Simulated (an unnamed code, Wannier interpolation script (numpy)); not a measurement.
## LuN: Hall response under strain

How sensitive is the Hall response of LuN to the lattice?

Program: the unnamed code. Level of theory: PBE, plane waves, spinors with spin–orbit coupling; Wannier interpolation. Results are calculated unless marked as measured.

## Step 1: Set-up

It takes space group Fm-3m (No. 225, cubic). The conventional cell has a = 4.766 Å, b = 4.766 Å, c = 4.766 Å, α = 90.00°, β = 90.00°, γ = 90.00°. Nearest to Lu lie 6 N at 2.38 Å. N has 6 Lu at 2.38 Å nearest. Farther neighbours and most contacts between anions are not listed.

Coordinates:

```cif
data_structure
_symmetry_space_group_name_H-M 'Fm-3m'
_symmetry_Int_Tables_number 225
_cell_length_a 4.7660
_cell_length_b 4.7660
_cell_length_c 4.7660
_cell_angle_alpha 90.000
_cell_angle_beta 90.000
_cell_angle_gamma 90.000
_cell_volume 108.26
loop_
_atom_site_label
_atom_site_type_symbol
_atom_site_symmetry_multiplicity
_atom_site_Wyckoff_symbol
_atom_site_fract_x
_atom_site_fract_y
_atom_site_fract_z
_atom_site_occupancy
Lu1 Lu 4 a 0.00000 0.00000 0.00000 1
N1 N 4 b 0.50000 0.00000 0.00000 1
```

The cell is taken from the Crystallography Open Database. 

## Step 2: Self-consistent run, the unnamed code

Without spin–orbit coupling the spin Hall conductivity of a non-magnetic crystal vanishes, so the run uses two-component states. It also sets the energy scale for the windows of the Wannier step. A path through the zone is solved too, as a test for the model.

input.yaml reads:

```yaml
crystal:
  lattice:
    - [0.0, 2.383, 2.383]
    - [2.383, 0.0, 2.383]
    - [2.383, 2.383, 0.0]
  atoms:
    - { symbol: Lu, position: [0.0, 0.0, 0.0] }
    - { symbol: "N", position: [0.5, 0.5, 0.5] }
kpoints:
  mp_grid: { grid: [8, 8, 8] }
  band_path:
    path:
      - [0.0, 0.0, 0.0]
      - [0.5, 0.0, 0.5]
      - [0.625, 0.25, 0.625]
      - [0.375, 0.375, 0.75]
      - [0.0, 0.0, 0.0]
      - [0.5, 0.5, 0.5]
    npoints: 15
scf:
  occupations: { method: fermi_dirac, width: 0.05 }
  n_extra_bands: 14
  max_iter: 120
hamiltonian:
  xc: pbe
magnetization:
  noncollinear: true
  spin_orbit: true
output:
  write_bands: true
  eigenvalues: true
checkpoint:
  write: ck
```

Started as:

```sh
dft run input.yaml --threads 4 --pin off --max-ram 9216MiB --backend cpu --events-out ev --progress --plain --runs-dir out
```

Numbers of over 12 decimals in the logs are rounded to 6 here.

Log:

```text
scf.n_extra_bands = 14 over 30 filled bands (N_el = 30.0): the run solves 44 bands
Engine: dft, x86_64-unknown-linux-gnu
Pseudopotentials: kind: paw_fr
Pseudopotential: Lu, paw_fr, valence charge 25, recommended cutoff 420 eV (normal), Lu.paw#standard-fr
Pseudopotential: N, paw_fr, valence charge 5, recommended cutoff 420 eV (normal), N.paw#standard-fr
Functional definition: PBE
[...]
k-point 0: bands = [... 26 lower, 16.7170, 16.7170, 16.7170, 16.7170, 19.7785, 19.7785, 19.7785, 19.7785, ... 10 higher]
  k-point 1: bands = [... 26 lower, 16.1343, 16.1343, 16.1676, 16.1676, 19.9152, 19.9152, 20.2324, 20.2324, ... 10 higher]
  k-point 2: bands = [... 26 lower, 15.1274, 15.1274, 15.2193, 15.2193, 20.3563, 20.3563, 21.3417, 21.3417, ... 10 higher]
  k-point 28: bands = [... 26 lower, 14.4440, 14.4440, 14.6867, 14.6867, 20.8080, 20.8080, 20.9099, 20.9099, ... 10 higher]
[key lines of the parts left out:]
SCF converged after 8 iterations
Magnetization: |M| = 0.0000 μB,  M = (+0.0000, +0.0000, +0.0000) μB
Free energy (F): -15137.093700 eV
Fermi energy:    16.652182 eV
```

Wall time 3.3 s (4 threads of Intel Xeon Platinum 8488C (Sapphire Rapids), shared host); peak memory 0.59 GiB; 11 s of CPU time.

Numbers from this step:

```
Fermi energy : 16.65 eV
```

The run, held to time reversal, converged; its Fermi energy lies at 16.65 eV on this program's zero.

## Step 3: Overlaps and projections

The dense sums are done on a tight-binding model made from this coarse mesh. The frozen window covers the Fermi energy, where the model has to be best; the outer window reaches high to give the trial orbitals states to project on.

Trial orbitals: Lu 6s, Lu 5d, Lu 4f, N 2s and N 2p (34 spinor functions). The windows are counted from the Fermi energy of the run before: outer to 17.0 eV above it, frozen to 3.0 eV.

input.yaml, the sections that differ from step 2:

```yaml
kpoints:
  mp_grid: { grid: [8, 8, 8] }
checkpoint:
  read: ck
output:
  wannier:
    kmesh: [5, 5, 5]
    projections:
      - { species: Lu, l: s, shell: 6 }
      - { species: Lu, l: d, shell: 5 }
      - { species: Lu, l: f, shell: 4 }
      - { species: "N", l: s, shell: 2 }
      - { species: "N", l: p, shell: 2 }
    seedname: w
    disentanglement: { window: [2.51, 33.64], frozen_window: [2.51, 19.65] }
# crystal, scf, hamiltonian, magnetization: as in step 2
```

Log:

```text
Lu: projections on atomic orbitals take those of the free atom [Kr 4d10] 4f14 5s2 5p6 5d1 6s2, of charge +0.00 (hamiltonian.pseudopotentials.projection_atoms); the dataset's partial waves leave at most 6.8e-7 of an orbital's norm unspanned inside its sphere
[...]
Crystal: 2 atoms, lattice volume = 27.065 Å³
Basis set: ecut = 420 eV, 531 PW (Γ)
[...]
k-point 0: bands = [... 26 lower, 16.7170, 16.7170, 16.7170, 16.7170, 19.7785, 19.7785, 19.7785, 19.7785, ... 10 higher]
  k-point 1: bands = [... 26 lower, 16.1344, 16.1344, 16.1676, 16.1676, 19.9152, 19.9152, 20.2324, 20.2324, ... 10 higher]
  k-point 2: bands = [... 26 lower, 15.1274, 15.1274, 15.2193, 15.2193, 20.3563, 20.3563, 21.3417, 21.3417, ... 10 higher]
  k-point 28: bands = [... 26 lower, 14.4440, 14.4440, 14.6867, 14.6867, 20.8080, 20.8080, 20.9099, 20.9099, ... 10 higher]
[key lines of the parts left out:]
SCF converged after 2 iterations
Magnetization: |M| = 0.0000 μB,  M = (+0.0000, +0.0000, +0.0000) μB
Free energy (F): -15137.093700 eV
Fermi energy:    16.652189 eV
```

It took 4.6 s on 4 threads; peak memory 0.73 GiB.

The run wrote the overlaps, projections and energies for the next step.

## Step 4: Sums over the zone

The spin Berry curvature peaks sharply where spin–orbit coupling splits states near the Fermi energy, so the sum is repeated on finer meshes, and a temperature smooths the occupation step.

A script picks the subspace from the projections, lowers the spread by a short descent, and takes spin and orbital operators from the orthonormalised projections. Pairs of states closer than 0.02 eV are damped in the spin and orbital sums (the key broadening serves the optics alone). Meshes are rounded to multiples of the Wannier mesh, and the results are averaged over the point group, which imposes its zeros and equalities. The tops of the windows are set anew from the energies on the Wannier mesh. 

berry.in reads:

```
seed = w
model = projections
fermi_energy = 16.65218
temperature = 300
threads = 4
electrons = 22
meshes = 30 30 30  60 60 60  90 90 90
reduce_mesh = true
outer_window = 2.51 32.41
frozen_window = 2.51 19.65
subspace_iterations = 15
spread_steps = 150
start = atomic
broadening = 0.1
bands_file = bands.tsv
path = 0 0 0  0.5 0 0.5  0.625 0.25 0.625  0.375 0.375 0.75  0 0 0  0.5 0.5 0.5
check_window = 1.5
```

Started as:

```sh
python berry.py berry.in
```

Log:

```text
Wannier interpolation of Berry-phase quantities

 bands 48, functions 34, k-points 125 (5 5 5), neighbours 8
 states in the outer window: 36 to 38; frozen: 22 to 24
 subspace: Omega_I = 26.8666 A^2 after 15 iterations; least singular value of the projections 2.51e-01; spread descent 29 steps; share on the trial orbitals 0.9948
 total spread 31.3603 A^2
   n      centre (A)                     spread (A^2)
   1    0.0000    0.0000    0.0000     2.6801
   2    0.0000    0.0000    0.0000     2.6801
   3    0.0000    0.0000    0.0000     1.4097
   4    0.0000    0.0000    0.0000     1.4097
   5    0.0000    0.0000    0.0000     1.7437
   6    0.0000    0.0000    0.0000     1.7437
[...]
sums are averaged over 96 operations of the point group (48 with time reversal)
 Fermi level of the model for 22 electrons at 300 K: 16.6878 eV (+36 meV from the typed one)

 bands on the path within 1.5 eV of the Fermi level: miss against the run's own, r.m.s. 12.3 meV, largest 42 meV (448 levels)
 model ready after 12 s

 anomalous Hall conductivity at the Fermi level (S/cm)
   mesh            T = 0: yz          zx          xy    |  T: yz          zx          xy       seconds   points summed
   30   30   30          0.0         0.0         0.0  |         0.0         0.0         0.0      17.8     27000
   60   60   60          0.0         0.0         0.0  |         0.0         0.0         0.0       6.3      9000
   90   90   90          0.0         0.0         0.0  |         0.0         0.0         0.0      16.3     24375
 mesh 30 30 30: spin Hall z:xy x:yz y:zx      -1.2      -1.2      -1.2; orbital   -1430.1   -1430.1   -1430.1; Nernst   0.000   0.000   0.000
 mesh 60 60 60: spin Hall z:xy x:yz y:zx      -1.2      -1.2      -1.2; orbital   -1432.3   -1432.3   -1432.3; Nernst   0.000   0.000   0.000
 mesh 90 90 90: spin Hall z:xy x:yz y:zx      -1.6      -1.6      -1.6; orbital   -1432.8   -1432.8   -1432.8; Nernst   0.000   0.000   0.000
 largest part removed by the averaging on the shifted mesh 30 30 30 (noise of model and mesh): ahc 0, shc 1, ohc 2

 at the Fermi level, T = 300 K: states below 22.000, density of states 0.046 /eV a cell
[...]
plasma energies xx yy zz (eV):    0.662    0.662    0.662
[...]
spin Hall conductivity ((hbar/e) S/cm); rows current, columns field
   x         0.0        0.0        0.0
             0.0        0.0       -1.6
             0.0        1.6        0.0
   y         0.0        0.0        1.6
             0.0        0.0        0.0
            -1.6        0.0        0.0
   z         0.0       -1.6        0.0
             1.6        0.0        0.0
             0.0        0.0        0.0
 orbital (atom-centred) Hall conductivity ((hbar/e) S/cm); rows current, columns field
   x         0.0        0.0        0.0
             0.0        0.0    -1432.8
             0.0     1432.8        0.0
   y         0.0        0.0     1432.8
             0.0        0.0        0.0
         -1432.8        0.0        0.0
   z         0.0    -1432.8        0.0
          1432.8        0.0        0.0
             0.0        0.0        0.0
[...]
done after 52 s
```

The job ended after 52 s (4 threads; peak memory 0.49 GiB).

Counting electrons on the dense mesh moves the Fermi energy by +36 meV from the typed one; the mesh and smearing of the self-consistent run and the miss of the model all enter. All sums of the script use the moved value.

The model follows the run's bands within 1.5 eV of the Fermi energy to 12 meV r.m.s. and 42 meV at worst, inside the 50 and 400 meV that were set as limits.

On the meshes from coarse to fine the spin Hall component z:xy at 300 K reads -1, -1 and -2 (hbar/e) S/cm. The value is small.

T = 300 K, mesh [90, 90, 90]. Spin Hall conductivity, z:xy = x:yz = y:zx against shift of the Fermi energy, zero at the neutral filling:

shift of the Fermi energy (eV), spin Hall conductivity, z:xy = x:yz = y:zx ((hbar/e) S/cm) and a bar from the least value:
```
    -1.50        -12 ####################
    -1.40        -31 ################
    -1.30        -30 #################
    -1.20        -24 ##################
    -1.10        -21 ##################
    -1.00        -30 ################
    -0.90        -62 ###########
    -0.80       -120 
    -0.65        -46 ##############
    -0.55         43 ##############################
    -0.45         36 #############################
    -0.35         26 ###########################
    -0.25         17 #########################
    -0.15         10 ########################
    -0.05          6 #######################
     0.00         -2 ######################
     0.05        -11 ####################
     0.15        -16 ###################
     0.25        -18 ###################
     0.35        -18 ###################
     0.45        -19 ###################
     0.55        -19 ###################
     0.65        -19 ###################
     0.80        -19 ###################
     0.90        -19 ###################
     1.00        -19 ###################
     1.10        -19 ###################
     1.20        -19 ###################
     1.30        -19 ###################
     1.40        -19 ###################
     1.50        -20 ##################
```

## Step 5: The state with spin–orbit coupling, the unnamed code

The cell is changed (axial strain -0.040, counted from the unstrained cell), and the chain is run anew.

The cell differs from the one that the last finished run ended in (a 3.370 → 3.339 Å, b 3.370 → 3.339 Å, c 3.370 → 3.440 Å, α 60.0 → 59.0°, β 60.0 → 59.0°, γ 60.0 → 62.0°).

input.yaml, the sections that differ from step 3:

```yaml
crystal:
  lattice:
    - [0.0, 2.43213919, 2.28768]
    - [2.43213919, 0.0, 2.28768]
    - [2.43213919, 2.43213919, 0.0]
  atoms:
    - { symbol: Lu, position: [0.0, 0.0, 0.0] }
    - { symbol: "N", position: [0.5, 0.5, 0.5] }
kpoints:
  mp_grid: { grid: [8, 8, 8] }
  band_path:
    path:
      - [0.0, 0.0, 0.0]
      - [0.0, 0.5, 0.5]
      - [0.25, 0.75, 0.5]
      - [0.0, 0.5, 0.0]
      - [0.0, 0.0, 0.0]
      - [0.5, 0.5, 0.0]
    npoints: 15
output:
  write_bands: true
  eigenvalues: true
checkpoint:
  write: ck
# scf, hamiltonian, magnetization: as in step 3
```

Started as:

```sh
dft run input.yaml --threads 4 --pin off --max-ram 9216MiB --backend cpu --events-out ev --progress --plain --runs-dir out
```

Log:

```text
[...]
Crystal: 2 atoms, lattice volume = 27.065 Å³
Basis set: ecut = 420 eV, 535 PW (Γ)
Bands: 44, of which v1, the nominal top of the filled ones, is band 30 counted from 1 (29 counted from 0)
Symmetry: 16 space group operations + 16 with time reversal
[...]
k-points: 59 of 512
Projection manifold: j_resolved (fully-relativistic pseudo-atomic orbitals)
[...]
k-point 0: bands = [... 26 lower, 16.6317, 16.6317, 16.9231, 16.9231, 19.5765, 19.5765, 19.7144, 19.7144, ... 10 higher]
  k-point 1: bands = [... 26 lower, 16.0644, 16.0644, 16.2856, 16.2856, 19.8567, 19.8567, 20.1792, 20.1792, ... 10 higher]
  k-point 2: bands = [... 26 lower, 15.0897, 15.0897, 15.2590, 15.2590, 20.3646, 20.3646, 21.3619, 21.3619, ... 10 higher]
  k-point 58: bands = [... 26 lower, 15.8861, 15.8861, 15.9467, 15.9467, 16.4614, 16.4614, 24.0833, 24.0833, ... 10 higher]
[key lines of the parts left out:]
SCF converged after 8 iterations
Magnetization: |M| = 0.0000 μB,  M = (+0.0000, +0.0000, +0.0000) μB
Free energy (F): -15137.032143 eV
Fermi energy:    16.685867 eV
```

The job ended after 4.4 s (4 threads; peak memory 0.64 GiB; 16 s of CPU time).

Numbers from this step:

| Quantity | Value |
| --- | --- |
| Fermi energy | 16.69 eV |

The run, held to time reversal, converged; its Fermi energy lies at 16.69 eV on this program's zero.

## Step 6: Overlaps and projections

The Wannier step is made anew for this run.

Trial orbitals: Lu 6s, Lu 5d, Lu 4f, N 2s and N 2p (34 spinor functions). The windows are counted from the Fermi energy of the run before: outer to 18.1 eV above it, frozen to 3.0 eV.

input.yaml, the sections that differ from step 5:

```yaml
kpoints:
  mp_grid: { grid: [8, 8, 8] }
checkpoint:
  read: ck
output:
  wannier:
    kmesh: [5, 5, 5]
    projections:
      - { species: Lu, l: s, shell: 6 }
      - { species: Lu, l: d, shell: 5 }
      - { species: Lu, l: f, shell: 4 }
      - { species: "N", l: s, shell: 2 }
      - { species: "N", l: p, shell: 2 }
    seedname: w
    disentanglement: { window: [2.5, 34.76], frozen_window: [2.5, 19.69] }
# crystal, scf, hamiltonian, magnetization: as in step 5
```

Log:

```text
[...]
Crystal: 2 atoms, lattice volume = 27.065 Å³
Basis set: ecut = 420 eV, 535 PW (Γ)
Bands: 44, of which v1, the nominal top of the filled ones, is band 30 counted from 1 (29 counted from 0)
Symmetry: 16 space group operations + 16 with time reversal
[...]
k-points: 59 of 512
Projection manifold: j_resolved (fully-relativistic pseudo-atomic orbitals)
[...]
k-point 0: bands = [... 26 lower, 16.6317, 16.6317, 16.9231, 16.9231, 19.5765, 19.5765, 19.7144, 19.7144, ... 10 higher]
  k-point 1: bands = [... 26 lower, 16.0645, 16.0645, 16.2856, 16.2856, 19.8567, 19.8567, 20.1793, 20.1793, ... 10 higher]
  k-point 2: bands = [... 26 lower, 15.0898, 15.0898, 15.2591, 15.2591, 20.3646, 20.3646, 21.3619, 21.3619, ... 10 higher]
  k-point 58: bands = [... 26 lower, 15.8861, 15.8861, 15.9467, 15.9467, 16.4614, 16.4614, 24.0833, 24.0833, ... 10 higher]
[key lines of the parts left out:]
SCF converged after 2 iterations
Magnetization: |M| = 0.0000 μB,  M = (+0.0000, +0.0000, +0.0000) μB
Free energy (F): -15137.032143 eV
Fermi energy:    16.685896 eV
```

It took 7.2 s on 4 threads; peak memory 0.78 GiB.

The run wrote the overlaps, projections and energies for the next step.

## Step 7: Berry-phase sums

The script again builds its own model from the overlaps and sums it.

berry.in reads:

```
seed = w
model = projections
fermi_energy = 16.68587
temperature = 300
threads = 4
electrons = 22
meshes = 20 20 20  45 45 45  65 65 65
reduce_mesh = true
outer_window = 2.5 32.57
frozen_window = 2.5 19.69
subspace_iterations = 15
spread_steps = 150
start = atomic
broadening = 0.1
bands_file = bands.tsv
path = 0 0 0  0 0.5 0.5  0.25 0.75 0.5  -0 0.5 0  0 0 0  0.5 0.5 0
check_window = 1.5
```

Started as:

```sh
python berry.py berry.in
```

Log:

```text
Wannier interpolation of Berry-phase quantities

 bands 48, functions 34, k-points 125 (5 5 5), neighbours 12
 states in the outer window: 36 to 38; frozen: 22 to 24
 subspace: Omega_I = 26.8299 A^2 after 15 iterations; least singular value of the projections 2.36e-01; spread descent 28 steps; share on the trial orbitals 0.9950
 total spread 31.3793 A^2
   n      centre (A)                     spread (A^2)
   1    0.0000    0.0000    0.0000     2.7142
   2    0.0000    0.0000    0.0000     2.7142
   3    0.0000    0.0000    0.0000     1.4010
   4    0.0000    0.0000    0.0000     1.4010
   5    0.0000    0.0000    0.0000     1.7320
   6    0.0000    0.0000    0.0000     1.7320
[...]
sums are averaged over 32 operations of the point group (16 with time reversal)
 Fermi level of the model for 22 electrons at 300 K: 16.8031 eV (+117 meV from the typed one)

 bands on the path within 1.5 eV of the Fermi level: miss against the run's own, r.m.s. 47.4 meV, largest 150 meV (494 levels)
 model ready after 14 s

 anomalous Hall conductivity at the Fermi level (S/cm)
   mesh            T = 0: yz          zx          xy    |  T: yz          zx          xy       seconds   points summed
   20   20   20          0.0         0.0         0.0  |         0.0         0.0         0.0       5.6      8000
   45   45   45          0.0         0.0         0.0  |         0.0         0.0         0.0       6.6      9375
   65   65   65          0.0         0.0         0.0  |         0.0         0.0         0.0      16.5     24500
 mesh 20 20 20: spin Hall z:xy x:yz y:zx     -14.0     -12.3     -12.5; orbital   -1254.7   -1437.9   -1464.8; Nernst   0.000   0.000   0.000
 mesh 45 45 45: spin Hall z:xy x:yz y:zx     -14.0     -12.4     -12.7; orbital   -1252.2   -1431.7   -1458.6; Nernst   0.000   0.000   0.000
 mesh 65 65 65: spin Hall z:xy x:yz y:zx     -14.1     -12.5     -12.7; orbital   -1250.4   -1428.8   -1455.9; Nernst   0.000   0.000   0.000
 largest part removed by the averaging on the shifted mesh 20 20 20 (noise of model and mesh): ahc 0, shc 0, ohc 15

 at the Fermi level, T = 300 K: states below 22.000, density of states 0.070 /eV a cell
[...]
plasma energies xx yy zz (eV):    0.993    0.993    1.219
[...]
spin Hall conductivity ((hbar/e) S/cm); rows current, columns field
   x         0.0        0.0        0.0
             0.0        0.0      -12.5
             0.0       12.7        0.0
   y         0.0        0.0       12.5
             0.0        0.0        0.0
           -12.7        0.0        0.0
   z         0.0      -14.1        0.0
            14.1        0.0        0.0
             0.0        0.0        0.0
 orbital (atom-centred) Hall conductivity ((hbar/e) S/cm); rows current, columns field
   x         0.0        0.0        0.0
             0.0        0.0    -1428.8
             0.0     1455.9        0.0
   y         0.0        0.0     1428.8
             0.0        0.0        0.0
         -1455.9        0.0        0.0
   z         0.0    -1250.4        0.0
          1250.4        0.0        0.0
             0.0        0.0        0.0
[...]
done after 43 s
```

The job ended after 43 s (4 threads; peak memory 0.41 GiB).

Counting electrons on the dense mesh moves the Fermi energy by +117 meV from the typed one; the mesh and smearing of the self-consistent run and the miss of the model all enter. All sums of the script use the moved value.

The model follows the run's bands within 1.5 eV of the Fermi energy to 47 meV r.m.s. and 150 meV at worst, inside the 50 and 400 meV that were set as limits.

On the meshes from coarse to fine the spin Hall component z:xy at 300 K reads -14, -14 and -14 (hbar/e) S/cm. The value is small.

(Continued in part 2 of 2.)

[Logs and program files are shortened in this print: banners, set-up blocks, solver, clock and traceback lines can be left out without a mark of their own.]

[Logs are printed without paths, hosts, clocks, repeated set-up lines and the standing remarks that a program may print on its own settings, such as how far it seeks lower states.]

[Hosts, paths, dates, database ids (printed as entryN), source tags and the programs' standing remarks are cut or masked in the printed files.]

[Where a cell is said to come from a database of computed structures, the database is the Materials Project.]

[Lattice constants of own cells that a recipe calls measured were typed without a cited source.]
